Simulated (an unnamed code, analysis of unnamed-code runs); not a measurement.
## Migration in K2TiF6 (P-3m1): H transfer from F to F, charge +1

Aim: the barrier of one jump in K2TiF6 (P-3m1) at charge +1: H transfer from F to F. The model is a cell of 108 host atoms with 1 H put in; H is the atom that moves.

Calculated with the unnamed code; plane-wave PAW DFT, PBEsol; nudged elastic band between two relaxed defect structures at fixed charge in a uniform background.

### 1. Starting point

The cell holds 109 atoms: 24 K, 12 Ti, 72 F and 1 H. Its edges and angles: a = 11.423 Å, b = 11.423 Å, c = 13.906 Å, α = 90.0°, β = 90.0°, γ = 120.0°. It derives from K2TiF6 (space group P-3m1). Nearest the centre at fractional (0.564, 0.629, 0.352): H109 at 0.51 Å, F97 at 0.83 Å, Ti93 at 1.30 Å, F32 at 1.94 Å, F85 at 1.94 Å, F17 at 2.57 Å, F72 at 2.57 Å, K82 at 2.61 Å. The cell carries charge +1.

The cell's shortest repeat is 11.4 Å.

### 2. Relaxation of the start point, charge +1

A barrier is counted from a minimum, so both ends are relaxed first. Small random displacements break the symmetry of the ideal sites, so that the defect can distort if it gains by it. The charge of +1 is set by the electron count, and a uniform background keeps the cell neutral.

Input file qp1_c108k1s.start/input.yaml:

```yaml
crystal:
  lattice:
    - [11.42280758, 0.0, 0.0]
    - [-5.71140379, 9.89244155, 0.0]
    - [0.0, 0.0, 13.90621343]
  atoms:
    - { symbol: K, position: [0.16666667, 0.33333333, 0.23327096] }
    - { symbol: K, position: [0.33333333, 0.16666667, 0.10006237] }
[... 3 atom lines left out ...]
    - { symbol: F, position: [0.42146443, 0.34292887, 0.25818472] }
[... 1 atom line left out ...]
    - { symbol: F, position: [0.34292887, 0.42146443, 0.07514861] }
[... 1 atom line left out ...]
    - { symbol: K, position: [0.16666667, 0.33333333, 0.5666043] }
    - { symbol: K, position: [0.33333333, 0.16666667, 0.4333957] }
    - { symbol: Ti, position: [0.0, 0.0, 0.33333333] }
[... 2 atom lines left out ...]
    - { symbol: F, position: [0.42146443, 0.34292887, 0.59151806] }
[... 1 atom line left out ...]
    - { symbol: F, position: [0.34292887, 0.42146443, 0.40848194] }
    - { symbol: F, position: [0.07853557, 0.42146443, 0.40848194] }
[... 10 atom lines left out ...]
    - { symbol: K, position: [0.33333333, 0.66666667, 0.10006237] }
[... 1 atom line left out ...]
    - { symbol: F, position: [0.15707113, 0.57853557, 0.25818472] }
    - { symbol: F, position: [0.42146443, 0.57853557, 0.25818472] }
    - { symbol: F, position: [0.42146443, 0.84292887, 0.25818472] }
[... 4 atom lines left out ...]
    - { symbol: K, position: [0.33333333, 0.66666667, 0.4333957] }
[... 2 atom lines left out ...]
    - { symbol: F, position: [0.42146443, 0.57853557, 0.59151806] }
    - { symbol: F, position: [0.42146443, 0.84292887, 0.59151806] }
[... 1 atom line left out ...]
    - { symbol: F, position: [0.34292887, 0.92146443, 0.40848194] }
    - { symbol: F, position: [0.07853557, 0.92146443, 0.40848194] }
[... 9 atom lines left out ...]
    - { symbol: K, position: [0.66666667, 0.33333333, 0.23327096] }
[... 2 atom lines left out ...]
    - { symbol: F, position: [0.65707113, 0.07853557, 0.25818472] }
    - { symbol: F, position: [0.92146443, 0.07853557, 0.25818472] }
[... 3 atom lines left out ...]
    - { symbol: F, position: [0.57853557, 0.42146443, 0.07514861] }
    - { symbol: K, position: [0.66666667, 0.33333333, 0.5666043] }
[... 1 atom line left out ...]
    - { symbol: Ti, position: [0.5, 0.0, 0.33333333] }
[... 4 atom lines left out ...]
    - { symbol: F, position: [0.84292887, 0.42146443, 0.40848194] }
    - { symbol: F, position: [0.57853557, 0.42146443, 0.40848194] }
[... 9 atom lines left out ...]
    - { symbol: K, position: [0.66666667, 0.83333333, 0.23327096] }
    - { symbol: K, position: [0.83333333, 0.66666667, 0.10006237] }
    - { symbol: Ti, position: [0.5, 0.5, 0.0] }
    - { symbol: F, position: [0.65707113, 0.57853557, 0.25818472] }
    - { symbol: F, position: [0.92146443, 0.57853557, 0.25818472] }
    - { symbol: F, position: [0.92146443, 0.84292887, 0.25818472] }
    - { symbol: F, position: [0.57853557, 0.65707113, 0.07514861] }
    - { symbol: F, position: [0.84292887, 0.92146443, 0.07514861] }
    - { symbol: F, position: [0.57853557, 0.92146443, 0.07514861] }
    - { symbol: K, position: [0.66666667, 0.83333333, 0.5666043] }
    - { symbol: K, position: [0.83333333, 0.66666667, 0.4333957] }
    - { symbol: Ti, position: [0.5, 0.5, 0.33333333] }
    - { symbol: F, position: [0.65707113, 0.57853557, 0.59151806] }
[... 1 atom line left out ...]
    - { symbol: F, position: [0.92146443, 0.84292887, 0.59151806] }
    - { symbol: F, position: [0.57853557, 0.65707113, 0.40848194] }
    - { symbol: F, position: [0.84292887, 0.92146443, 0.40848194] }
    - { symbol: F, position: [0.57853557, 0.92146443, 0.40848194] }
[... 2 atom lines left out ...]
    - { symbol: Ti, position: [0.5, 0.5, 0.66666667] }
[... 6 atom lines left out ...]
    - { symbol: H, position: [0.608972, 0.628659, 0.352197] }
total_charge: 1
basis:
  ecutwfc: 420
  xc_grid: 2
hamiltonian:
  xc: pbesol
kpoints:
  mp_grid: { grid: [1, 1, 1], shift: [0.25, 0.25, 0.25] }
scf:
  occupations: { method: fixed }
  max_iter: 100
output:
  forces: true
relax:
  f_tol: 0.02
  max_steps: 70
  random_displacement: { amplitude: 0.03, seed: 6357 }
```

Command:

```
$ dft run input.yaml --threads 32 --pin off --max-ram 84787MiB --backend cuda --events-out ev --progress --plain --runs-dir out --max-vram 78GiB
```

Numbers of over 12 decimals in the logs are rounded to 6 here.

The log of the run:

```text
[... repeated set-up lines and file paths are left out, and long positions are rounded to six places ...]
The last accepted step is kept in <dir> (removed where the run ends without a failure and the disk answers)
Engine: dft, aarch64-unknown-linux-gnu
Pseudopotentials: kind: paw
Pseudopotential: K, paw, valence charge 9, recommended cutoff 420 eV (normal), K.paw
Pseudopotential: Ti, paw, valence charge 12, recommended cutoff 420 eV (normal), Ti.paw
Pseudopotential: F, paw, valence charge 7, recommended cutoff 420 eV (normal), F.paw
Pseudopotential: H, paw, valence charge 1, recommended cutoff 420 eV (normal), H.paw
Functional definition: PBEsol
  exchange = pbesol_x
  correlation = pbesol_c
[...]
Crystal: 109 atoms, lattice volume = 1571.395 Å³
Basis set: ecut = 420 eV, 30665 PW (Γ), exchange–correlation on 160×160×192 points (8 copies of the dense FFT grid, shifted against one another)
Bands: 541, of which v1, the nominal top of the filled ones, is band 432 counted from 1 (431 counted from 0)
Symmetry: 1 space group operations
k-points: 1
Non-local potential: K, projectors of the file, l = 0: 3, l = 1: 2, l = 2: 2
Non-local potential: Ti, projectors of the file, l = 0: 3, l = 1: 2, l = 2: 3, l = 3: 1
Non-local potential: F, projectors of the file, l = 0: 2, l = 1: 2, l = 2: 1
Non-local potential: H, projectors of the file, l = 0: 2, l = 1: 1
PAW form: soft (Blöchl's): semilocal exchange-correlation on the pseudo side does not see the compensation charge
PAW frozen core: K, regenerated for the run's functional, and the local potential with it (the file was generated under x = pbe(κ = 0.804, μ = 0.219515), c = pbe(β = 0.066725))
PAW frozen core: Ti, regenerated for the run's functional, and the local potential with it (the file was generated under x = pbe(κ = 0.804, μ = 0.219515), c = pbe(β = 0.066725))
PAW frozen core: F, regenerated for the run's functional, and the local potential with it (the file was generated under x = pbe(κ = 0.804, μ = 0.219515), c = pbe(β = 0.066725))
PAW one-centre angular grid: K, 110 points (default); XC on 64 Gauss nodes
PAW one-centre angular grid: Ti, 590 points (default); XC on 64 Gauss nodes
PAW one-centre angular grid: F, 110 points (default); XC on 64 Gauss nodes
PAW one-centre angular grid: H, 110 points (default); XC on 64 Gauss nodes
Initial density: superposition of atomic densities (neutral atoms scaled as one to the charged cell's electrons: chi_scale 0, normalization atom), corrected by the library's trained network
Initial wavefunctions: pseudopotential atomic-orbital guess
[...]
Functional: x = pbesol(κ = 0.804, μ = 0.123457), c = pbesol(β = 0.046)
SCF iter   1: F=—  HF=-123871.994656 eV  |F-HF|=—  |Δ(HF+E_count)|=         —  Δρ=1.21e-2  dr2=2.36e0  ethr=1.77e-3  ⟨swp⟩=5.0  Hψ=1553  notcnv=0  defer=105
preconditioner: auto → Resta (q_TF=auto, 2.469 Å⁻¹)  ε∞=3.7  [insulator: Δε(μ)=3.385 eV  Ē_g=15.872 eV  n_scr=424 (ndim 8)  ℏωp=26.0 eV  f_vac=0.079  ε∞_Penn≈3.7]
SCF iter   2: F=—  HF=-123871.479978 eV  |F-HF|=—  |Δ(HF+E_count)|=   5.15e-1  Δρ=5.24e-3  dr2=4.98e-1  ethr=2.73e-4  ⟨swp⟩=3.0  Hψ=1013  notcnv=0  defer=107
[...]
SCF iter   9: F=-123871.309028 eV  HF=-123871.309028 eV  |F-HF|=4.36e-7  |Δ(HF+E_count)|=   7.14e-6  Δρ=1.60e-5  dr2=4.28e-6  ethr=1.16e-9  ⟨swp⟩=4.0  Hψ=1493  notcnv=0
SCF 1 converged in 9 iterations: F = -123871.309028 eV  dr2 = 4.28e-6
  greatest PAW one-centre occupation: 0.999 electrons in one spin orbital (limit 2), on the Ti atom at site 11 (counted from 0), in its partial waves of l = 0
relax step   1: F+E_penalty+E_count = -123871.30902758 eV  Δ(F+E_penalty+E_count) = +0.000e0 eV  max|allowed force component| = 1.303e1 eV/Å  Δτ_max = 0.0000 Å  (9 SCF iters, dr2 threshold 1.00e-5 eV, accepted)
[...]
SCF 2 converged in 8 iterations: F = -123874.086404 eV  dr2 = 1.74e-5
relax step   2: F+E_penalty+E_count = -123874.08640448 eV  Δ(F+E_penalty+E_count) = -2.777e0 eV  max|allowed force component| = 6.516e0 eV/Å  Δτ_max = 0.1950 Å  (8 SCF iters, dr2 threshold 1.00e-4 eV, accepted)
[...]
SCF 3 converged in 7 iterations: F = -123875.393474 eV  dr2 = 2.69e-5
[...]
SCF 5 converged in 7 iterations: F = -123875.689219 eV  dr2 = 5.42e-6
[...]
SCF 7 converged in 8 iterations: F = -123875.738354 eV  dr2 = 1.06e-6
[...]
SCF 9 converged in 11 iterations: F = -123875.764419 eV  dr2 = 1.63e-8
[...]
SCF 11 converged in 7 iterations: F = -123875.809597 eV  dr2 = 8.03e-6
[...]
SCF 13 converged in 6 iterations: F = -123875.977410 eV  dr2 = 5.86e-5
[...]
SCF 15 converged in 6 iterations: F = -123876.172893 eV  dr2 = 7.19e-5
[...]
SCF 17 converged in 7 iterations: F = -123876.297064 eV  dr2 = 2.34e-5
[...]
SCF 19 converged in 8 iterations: F = -123876.328356 eV  dr2 = 3.79e-7
[...]
SCF 21 converged in 8 iterations: F = -123876.330188 eV  dr2 = 4.82e-8
[...]
- { symbol: F, position: [0.078396, 0.655084, 0.742174] }
    - { symbol: F, position: [0.340328, 0.920601, 0.742209] }
    - { symbol: F, position: [0.079596, 0.921398, 0.741195] }
    - { symbol: K, position: [0.672378, 0.330145, 0.228716] }
    - { symbol: K, position: [0.831043, 0.167075, 0.093003] }
    - { symbol: Ti, position: [0.497855, -0.000216, -0.004352] }
    - { symbol: F, position: [0.652541, 0.080087, 0.255678] }
    - { symbol: F, position: [0.902626, 0.060627, 0.262331] }
    - { symbol: F, position: [0.923904, 0.338323, 0.256017] }
    - { symbol: F, position: [0.576282, 0.156143, 0.071792] }
    - { symbol: F, position: [0.842142, 0.419927, 0.073899] }
    - { symbol: F, position: [0.576125, 0.420621, 0.076859] }
    - { symbol: K, position: [0.667032, 0.330561, 0.571424] }
    - { symbol: K, position: [0.826456, 0.164112, 0.436328] }
    - { symbol: Ti, position: [0.496436, 0.001035, 0.331736] }
    - { symbol: F, position: [0.654613, 0.078205, 0.592594] }
    - { symbol: F, position: [0.915057, 0.071321, 0.591603] }
    - { symbol: F, position: [0.922563, 0.340149, 0.592854] }
    - { symbol: F, position: [0.574585, 0.158315, 0.407185] }
    - { symbol: F, position: [0.846567, 0.414968, 0.408365] }
    - { symbol: F, position: [0.589131, 0.435240, 0.407177] }
    - { symbol: K, position: [0.665729, 0.332909, 0.898298] }
    - { symbol: K, position: [0.832880, 0.165496, 0.767194] }
    - { symbol: Ti, position: [0.497467, 3.411505483166439e-5, 0.668034] }
    - { symbol: F, position: [0.655517, 0.078932, 0.921621] }
    - { symbol: F, position: [0.922020, 0.079072, 0.925071] }
    - { symbol: F, position: [0.919828, 0.341416, 0.923557] }
    - { symbol: F, position: [0.576199, 0.157259, 0.742136] }
    - { symbol: F, position: [0.842363, 0.418463, 0.742185] }
    - { symbol: F, position: [0.577218, 0.419062, 0.740982] }
    - { symbol: K, position: [0.658190, 0.838357, 0.215142] }
    - { symbol: K, position: [0.833269, 0.664409, 0.095011] }
    - { symbol: Ti, position: [0.498172, 0.498198, -0.000129] }
    - { symbol: F, position: [0.661205, 0.582631, 0.254244] }
    - { symbol: F, position: [0.923032, 0.573728, 0.259385] }
    - { symbol: F, position: [0.915783, 0.836051, 0.254468] }
    - { symbol: F, position: [0.576558, 0.657163, 0.073303] }
    - { symbol: F, position: [0.840157, 0.919754, 0.073348] }
    - { symbol: F, position: [0.577284, 0.921152, 0.070304] }
    - { symbol: K, position: [0.663084, 0.834747, 0.589601] }
    - { symbol: K, position: [0.845445, 0.652297, 0.440944] }
    - { symbol: Ti, position: [0.505836, 0.501601, 0.327563] }
    - { symbol: F, position: [0.657956, 0.578260, 0.591809] }
    - { symbol: F, position: [0.921626, 0.575167, 0.592635] }
    - { symbol: F, position: [0.920413, 0.839547, 0.592203] }
    - { symbol: F, position: [0.609734, 0.685925, 0.405414] }
    - { symbol: F, position: [0.811117, 0.885227, 0.406417] }
    - { symbol: F, position: [0.575670, 0.922709, 0.406362] }
    - { symbol: K, position: [0.665900, 0.831682, 0.899984] }
    - { symbol: K, position: [0.833117, 0.664617, 0.767017] }
    - { symbol: Ti, position: [0.499988, 0.498747, 0.666060] }
    - { symbol: F, position: [0.655378, 0.575767, 0.925424] }
    - { symbol: F, position: [0.919708, 0.577250, 0.923699] }
    - { symbol: F, position: [0.922796, 0.842405, 0.925433] }
    - { symbol: F, position: [0.578295, 0.654923, 0.742878] }
    - { symbol: F, position: [0.842811, 0.918623, 0.743093] }
    - { symbol: F, position: [0.576978, 0.921266, 0.742604] }
    - { symbol: H, position: [0.710292, 0.786230, 0.400794] }
```

Elapsed: 18 s, on 1 × NVIDIA GB200 with 32 threads of Arm Neoverse V2, shared host; peak memory 1.5 GiB.

The steps of the relaxation:

```
step  energy less that of the first step (eV)  largest force component (eV/Å)
   1                                   0.0000                         13.0263
   3                                  -4.0844                          1.5570
   5                                  -4.3802                          0.2076
   7                                  -4.4293                          0.2655
   9                                  -4.4554                          0.2809
  11                                  -4.5006                          0.4896
  13                                  -4.6684                          0.7373
  15                                  -4.8639                          0.3884
  17                                  -4.9880                          0.2768
  19                                  -5.0193                          0.0361
  21                                  -5.0212                          0.0127
```

The atoms that moved most (Å, from the sites as typed, ahead of the random displacement):

```
atom      dx      dy      dz  length
H109   0.259   1.559   0.677   1.719
 F98  -0.155  -0.358  -0.027   0.391
 F97   0.193   0.286  -0.041   0.347
 K91  -0.048   0.014   0.321   0.325
 K82  -0.124   0.050  -0.251   0.284
 K92   0.222  -0.142   0.106   0.284
 F16  -0.163  -0.220   0.054   0.279
 F17   0.100   0.213   0.052   0.241
```

Neighbours of H109 at the end:

```
atom  distance (Å)
 F98         1.144
 F97         1.149
 F99         2.683
 K92         2.720
 K82         2.780
 K91         2.791
 F85         2.928
 F87         2.939
```

Among the atoms that came to bonding distance: F98–H109 1.14 Å (from 3.16).

This step gave:

```yaml
free_energy: -123876.3302 eV
r_m_s_move_of_the_farther_half_of_the_atoms: 0.04035 Å
largest_move_from_the_ideal_geometry_of_this_structure_a_common_shift_of_the_far_atoms_taken_out: 1.735 Å
```

The relaxation gained 5.021 eV and ended with a largest force component of 0.013 eV/Å.

[end of part 1 of 4]

[Logs are printed without paths, hosts, clocks, repeated set-up lines and the standing remarks that a program may print on its own settings, such as how far it seeks lower states.]

[Hosts, paths, dates, database ids (printed as entryN), source tags and the programs' standing remarks are cut or masked in the printed files.]
